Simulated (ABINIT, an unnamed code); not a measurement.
# Do two plane-wave codes agree on CdTe (F-43m)?, part 2 of 2

Wanted: a cross-check of GW on CdTe (F-43m) between programs and kinds of potentials.

ABINIT 10.8.3 and the unnamed code; PBE and many-body steps on it, plane waves. Known limits of the many-body steps: not at the basis limit; mesh may overstate the screening; no spin-orbit coupling; coarse k mesh.

So far. Step 3 (Screening, 4×4×4 mesh, 271 bands, screening to 212.2 eV): Local fields lower ε∞ by 5 %. Step 4 (ABINIT, norm-conserving, Godby-Needs plasmon pole): The gap on the mesh goes from 0.77 eV to 1.55 eV, a correction of +0.78 eV.

**5. The unnamed code, norm-conserving, Godby-Needs plasmon pole**

This step: unnamed code; G0W0 on PBE, plane waves, norm-conserving pseudopotentials.

Now the one-shot GW correction: screening in the RPA, then the self-energy of the levels asked for.

File input.yaml:

```yaml
crystal:
  lattice:
    - [0.0, 3.24, 3.24]
    - [3.24, 0.0, 3.24]
    - [3.24, 3.24, 0.0]
  atoms:
    - { symbol: Cd, position: [0.0, 0.0, 0.0] }
    - { symbol: Te, position: [0.25, 0.25, 0.25] }
kpoints:
  mp_grid: { grid: [4, 4, 4] }
hamiltonian:
  xc: pbe
  pseudopotentials: { kind: nc, accuracy: stringent }
scf:
  occupations: { method: fixed }
gw:
  n_empty_bands: 249
  ecut_chi: 212.25
  qp_bands: [v2, c2]
  qp_kpoints: [[0.0, 0.0, 0.0]]
  screening: { model: godby_needs }
  pair_densities: pseudo
  plasmon_pole_fit_frequency: 29.8642
basis:
  ecutwfc: 1278.94
```

Started as:

```sh
dft run input.yaml --threads 8 --pin off --max-ram 18432MiB --backend cpu --events-out ev --progress --plain --runs-dir out
```

Numbers of over 12 decimals in the logs are rounded to 6 here.

Log:

```text
Warning: basis.ecutwfc = 1278.94 eV is below the records' recommended 1632.683175 eV, and the density's cutoff is lower with it unless basis.ecutrho_ratio is high enough to keep the records' density cutoff: compare with a run at a higher cutoff
Engine: dft, x86_64-unknown-linux-gnu
Pseudopotentials: kind: nc
Pseudopotential: Cd, nc, valence charge 20, recommended cutoff 1632.683175 eV (normal), Cd.nc.paw (PseudoDojo's, or run here from an input of PseudoDojo's; its table is named by hamiltonian.pseudopotentials.accuracy)
Pseudopotential: Te, nc, valence charge 24, recommended cutoff 1450 eV (normal), Te.nc.paw (PseudoDojo's, or run here from an input of PseudoDojo's; its table is named by hamiltonian.pseudopotentials.accuracy)
Functional definition: PBE
  parameter kappa = 0.804
  parameter beta = 0.066725
  exchange = pbe_x(kappa = kappa, mu = beta*pi^2/3)
  correlation = pbe_c(beta = beta)
Crystal: 2 atoms, lattice volume = 68.024 Å³
Basis set: ecut = 1278.94 eV, 7119 PW (Γ)
Bands: 27, of which v1, the nominal top of the filled ones, is band 22 counted from 1 (21 counted from 0)
Symmetry: 24 space group operations
Space group: F-43m (ITA 216), of the structure as read, at distance tolerance 4.1e-5 Å
k-points: 8 of 64 (time reversal used)
Non-local potential: Cd, projectors of the file, l = 0: 2, l = 1: 2, l = 2: 2
Non-local potential: Te, projectors of the file, l = 0: 2, l = 1: 2, l = 2: 2, l = 3: 2
Initial density: superposition of atomic densities (chi_scale 0.1, normalization cell, long waves kept (reshape's long-wave potential 0.00 eV rms))
Initial wavefunctions: pseudopotential atomic-orbital guess
Functional: x = pbe(κ = 0.804, μ = 0.219515), c = pbe(β = 0.066725)
SCF iter   1: F=—  HF=-12400.173981 eV  |F-HF|=—  |Δ(HF+E_count)|=         —  Δρ=3.44e-2  dr2=5.51e-1  ethr=3.10e-3  ⟨swp⟩=5.5  Hψ=786  notcnv=0  defer=19
preconditioner: auto → none  [insulator: Δε(μ)=0.656 eV  Ē_g=12.378 eV  n_scr=14 (ndim 8)  ℏωp=19.1 eV  f_vac=0.210  ε∞_Penn≈3.4]
SCF iter   2: F=—  HF=-12400.023225 eV  |F-HF|=—  |Δ(HF+E_count)|=   1.51e-1  Δρ=1.22e-2  dr2=7.59e-2  ethr=1.25e-3  ⟨swp⟩=3.0  Hψ=457  notcnv=0  defer=20
SCF iter   3: F=—  HF=-12400.007941 eV  |F-HF|=—  |Δ(HF+E_count)|=   1.53e-2  Δρ=6.12e-3  dr2=1.37e-2  ethr=1.72e-4  ⟨swp⟩=3.0  Hψ=429  notcnv=0  defer=20
SCF iter   4: F=—  HF=-12400.007355 eV  |F-HF|=—  |Δ(HF+E_count)|=   5.86e-4  Δρ=2.50e-3  dr2=2.76e-3  ethr=3.11e-5  ⟨swp⟩=2.0  Hψ=372  notcnv=0  defer=20
SCF iter   5: F=—  HF=-12400.006915 eV  |F-HF|=—  |Δ(HF+E_count)|=   4.40e-4  Δρ=5.91e-4  dr2=1.25e-4  ethr=6.27e-6  ⟨swp⟩=2.5  Hψ=352  notcnv=0  defer=20
SCF iter   6: F=—  HF=-12400.006933 eV  |F-HF|=—  |Δ(HF+E_count)|=   1.83e-5  Δρ=1.12e-4  dr2=3.36e-6  ethr=2.84e-7  ⟨swp⟩=2.0  Hψ=372  notcnv=0  defer=20
SCF iter   7: F=-12400.006936 eV  HF=-12400.006936 eV  |F-HF|=5.30e-9  |Δ(HF+E_count)|=   2.59e-6  Δρ=1.07e-5  dr2=3.16e-8  ethr=2.27e-10  ⟨swp⟩=12.5  Hψ=1398  notcnv=0
SCF 1 converged in 7 iterations: F = -12400.006936 eV  dr2 = 3.16e-8
NSCF: frozen V_eff on 8 k-points
G₀W₀ screening: q 1/8
[... further progress lines ...]
NSCF: frozen V_eff on 1 k-points
SCF converged after 7 iterations
Free energy (F): -12400.006936 eV
Harris-Foulkes:  -12400.006936 eV  (|F-HF|=5.30e-9)
Internal energy: -12400.006936 eV  (E = F + TS)
E sigma→0 (E₀):  -12400.006936 eV
Fermi energy:    8.296294 eV
--- Per-component energies (eV) ---
  E_band       = -1663.914233
  E_kinetic    = 4258.041731
  E_local      = -13714.894811  (includes V_loc(G=0)·N_el)
  E_nonlocal   = -108.871041
  E_hartree    = 4635.418409
  E_xc         = -1642.418119
  E_vxc        = -1369.016837  (∫ρ·V_xc dr)
  E_ewald      = -5827.283104
  E_smearing   = -0.000000  (= −TS)
  E_closure    = 0.000000  (closes the sum)
  Σ components = -12400.006936   (vs F -12400.006936, Δ=0.00e0)
--- Band table (eV; the first three rows and the last of 8) ---
  k-point 0: bands = [... 18 lower, 0.2419, 8.2963, 8.2963, 8.2963, 9.0558, 12.9010, 12.9010, 12.9010, ... 1 higher]
  k-point 1: bands = [... 18 lower, 0.2416, 5.5672, 7.8675, 7.8675, 10.2783, 13.4524, 13.4524, 13.6608, ... 1 higher]
  k-point 2: bands = [... 18 lower, 0.5991, 3.8682, 7.5208, 7.5208, 10.1077, 13.4921, 13.4921, 15.3619, ... 1 higher]
  k-point 7: bands = [... 18 lower, 0.8216, 4.1053, 5.9732, 6.0990, 12.5459, 12.9780, 13.8552, 14.6102, ... 1 higher]
--- G₀W₀: ω_p = 29.8642 eV, 64 q-points, 249 empty bands' worth ---
  eigenvalues of the whole cell's RPA ε∞ on this k-mesh (on a slab, of 1 + 4πα/V) = 26.2124, 26.2124, 26.2124; static W/v taken at q = 0 is 0.038150
  GN-PPA: 3726904/14759941 pairs with Re ω̃² < 0 across q-mesh
    ik  band        ε_KS         Σx   Σc(E_QP)       V_xc       Z   E_QP_lin       E_QP  E_QP is
     0    21      8.2963   -16.5233     1.4175   -14.4066  0.7953     7.5945     7.5972  root
     0    22      8.2963   -16.5233     1.4175   -14.4066  0.7953     7.5945     7.5972  root
     0    23      9.0558    -8.1166    -3.8794   -11.9987  0.8102     9.0585     9.0585  root
     0    24     12.9010    -5.9177    -4.2081   -10.1367  0.8197    12.9119    12.9119  root
```

Run time: 44 s. Hardware: 8 threads of AMD EPYC 7R43, shared host; peak memory 3.8 GiB; 5.3 min of CPU time.

The column dr2 measures how far the density is from self-consistency, as an energy; F and HF (Harris–Foulkes) agree once it is small.

This step gave:

- G0W0 gap on the points computed: 1.461 eV
- starting gap on the mesh: 0.7595 eV
- Z at the valence top: 0.7953
- Z at the conduction bottom: 0.8102
- k of the valence top: 0, 0, 0
- k of the conduction bottom: 0, 0, 0
- gap by the linearised equation: 1.464 eV

Against G0W0 in ABINIT (4×4×4 mesh, 271 bands, screening to 212.2 eV, Godby-Needs plasmon pole), the gap moves by −0.086 eV.

**6. The unnamed code, PAW, contour deformation**

This step: G0W0 on PBE, plane waves, PAW.

input.yaml, the sections that differ from step 5:

```yaml
hamiltonian:
  xc: pbe
gw:
  n_empty_bands: 249
  ecut_chi: 212.25
  qp_bands: [v2, c2]
  qp_kpoints: [[0.0, 0.0, 0.0]]
  screening: { model: contour_deformation }
# crystal, kpoints, scf: as in step 5
# basis: removed
```

Log:

```text
[...]
Crystal: 2 atoms, lattice volume = 68.024 Å³
Basis set: ecut = 420 eV, 1363 PW (Γ)
Bands: 22, of which v1, the nominal top of the filled ones, is band 18 counted from 1 (17 counted from 0)
Symmetry: 24 space group operations
[...]
k-points: 8 of 64 (time reversal used)
[...]
SCF iter   1: F=—  HF=-15235.242811 eV  |F-HF|=—  |Δ(HF+E_count)|=         —  Δρ=6.83e-4  dr2=5.87e-4  ethr=1.77e-3  ⟨swp⟩=4.9  Hψ=686  notcnv=0  defer=14
[...]
SCF iter   6: F=-15235.242963 eV  HF=-15235.242963 eV  |F-HF|=3.50e-9  |Δ(HF+E_count)|=   4.90e-7  Δρ=1.06e-6  dr2=1.16e-9  ethr=1.28e-10  ⟨swp⟩=4.6  Hψ=689  notcnv=0
SCF 1 converged in 6 iterations: F = -15235.242963 eV  dr2 = 1.16e-9
[...]
NSCF: frozen V_eff on 8 k-points
G₀W₀ screening: q 1/8
[... further progress lines ...]
[...]
SCF converged after 6 iterations
Free energy (F): -15235.242963 eV
[...]
Internal energy: -15235.242963 eV  (E = F + TS)
E sigma→0 (E₀):  -15235.242963 eV
Fermi energy:    7.493305 eV
[...]
--- Band table (eV; the first three rows and the last of 8) ---
  k-point 0: bands = [... 14 lower, -0.5564, 7.4933, 7.4933, 7.4933, 8.2549, 12.0932, 12.0932, 12.0932]
  k-point 1: bands = [... 14 lower, -0.5568, 4.7640, 7.0639, 7.0639, 9.4755, 12.6447, 12.6447, 12.8540]
  k-point 2: bands = [... 14 lower, -0.1996, 3.0635, 6.7169, 6.7169, 9.3049, 12.6857, 12.6857, 14.5530]
  k-point 7: bands = [... 14 lower, 0.0230, 3.3010, 5.1687, 5.2940, 11.7422, 12.1727, 13.0480, 13.8033]
--- G₀W₀: contour deformation, 8 samples at zero and on the imaginary axis and 2 off it, 64 q-points, 249 empty bands' worth ---
[...]
0    17      7.4933   -17.9153     1.4708   -15.8818  0.7363     6.9043     6.9305  root
     0    18      7.4933   -17.9153     1.4708   -15.8818  0.7363     6.9043     6.9305  root
     0    19      8.2549    -9.3458    -3.9119   -13.3112  0.7581     8.3085     8.3083  root
     0    20     12.0932    -6.6148    -4.1829   -10.8472  0.7403    12.1427    12.1426  root
```

Wall time 53 s (8 threads); peak memory 1.8 GiB; 6.1 min of CPU time.

Numbers from this step:

| Item | Value |
| --- | --- |
| G0W0 gap on the points computed | 1.378 eV |
| starting gap on the mesh | 0.7616 eV |
| Z at the valence top | 0.7363 |
| Z at the conduction bottom | 0.7581 |
| k of the valence top | 0, 0, 0 |
| k of the conduction bottom | 0, 0, 0 |
| gap by the linearised equation | 1.404 eV |

Against G0W0 in ABINIT (4×4×4 mesh, 271 bands, screening to 212.2 eV, Godby-Needs plasmon pole), the gap moves by −0.169 eV.

**7. Side by side**

Times are wall times on the hardware named with each run, good to a factor of about two.

| run | mesh | bands | screening cutoff (eV) | DFT gap (eV) | gap on the mesh (eV) | direct (eV) | ε∞ used | time |
| --- | --- | --- | --- | --- | --- | --- | --- | --- |
| ABINIT, norm-conserving, Godby-Needs plasmon pole | 4×4×4 | 271 | 212.2 | 0.770 | 1.547 | 1.547 | 25.81 | - |
| unnamed code, norm-conserving, Godby-Needs plasmon pole | 4×4×4 | 271 | 212.25 | 0.760 | 1.461 | - | 26.21 | 44 s |
| unnamed code, PAW, contour deformation | 4×4×4 | 267 | 212.25 | 0.762 | 1.378 | - | 26.07 | 53 s |

**8. Results**

```json
{
 "ABINIT, norm-conserving, Godby-Needs plasmon pole": "1.547 eV",
 "unnamed code, norm-conserving, Godby-Needs plasmon pole": "1.461 eV",
 "unnamed code, PAW, contour deformation": "1.378 eV",
 "known limits": "not at the basis limit; mesh may overstate the screening; no spin-orbit coupling; coarse k mesh"
}
```

**Reading.** The unnamed code, norm-conserving, Godby-Needs plasmon pole lies −0.086 eV from ABINIT, norm-conserving, Godby-Needs plasmon pole; the starts differ by −0.011 eV and the shifts by −0.075 eV. The unnamed code, PAW, contour deformation lies −0.169 eV from ABINIT, norm-conserving, Godby-Needs plasmon pole; the starts differ by −0.009 eV and the shifts by −0.160 eV. The unnamed code solves the quasiparticle equation for its root while ABINIT linearises it; linearised, the unnamed code gives 1.404 eV, −0.143 eV from ABINIT. Rows with PAW differ in potentials and in the treatment of core-valence exchange; only pairs with norm-conserving files and the same frequency model test the programs themselves. The unnamed code builds its density on the GW mesh itself and its time holds the whole chain; ABINIT read a density from a denser mesh. Bands and cutoff are finite, so the gap is not at the basis limit. The miss can reach some tenths of an eV and take either sign; the mesh is an error of its own. In the G0W0 runs levels were corrected at 1 k point alone, so a gap called «on the mesh» is the least over those, and an edge elsewhere would be missed. The 4×4×4 mesh is coarse for this cell (its supercell is 18 Å along the shortest edge). The RPA ε∞ on it, from the PBE start, is 26.21; such meshes misread the long-range screening, most where the gap is narrow. The RPA ε∞ on this mesh reaches over 25; with a narrow direct gap a coarse mesh can overstate it, and the correction is then too small. The many-body steps are scalar-relativistic: spin-orbit coupling is not in them.

[Paths, hosts, dates, memory and timing lines, banners, echoed tables and standing remarks are left out of the program output.]

[Logs are printed without paths, hosts, clocks, repeated set-up lines and the standing remarks that a program may print on its own settings, such as how far it seeks lower states.]

[Runs of the session that timed out or met a known fault of the program may be left out.]

[Hosts, paths, dates, database ids (printed as entryN), source tags and the programs' standing remarks are cut or masked in the printed files.]

[G0W0 gaps are taken among the corrected bands and points alone; a level outside them can change the order at an edge.]

[Where the unnamed code stands beside ABINIT at settings called matched, ABINIT's density can come from a denser mesh and the files from another edition; pairs whose starting gaps differed by over 0.03 eV were left out, so agreement reads better than it is.]
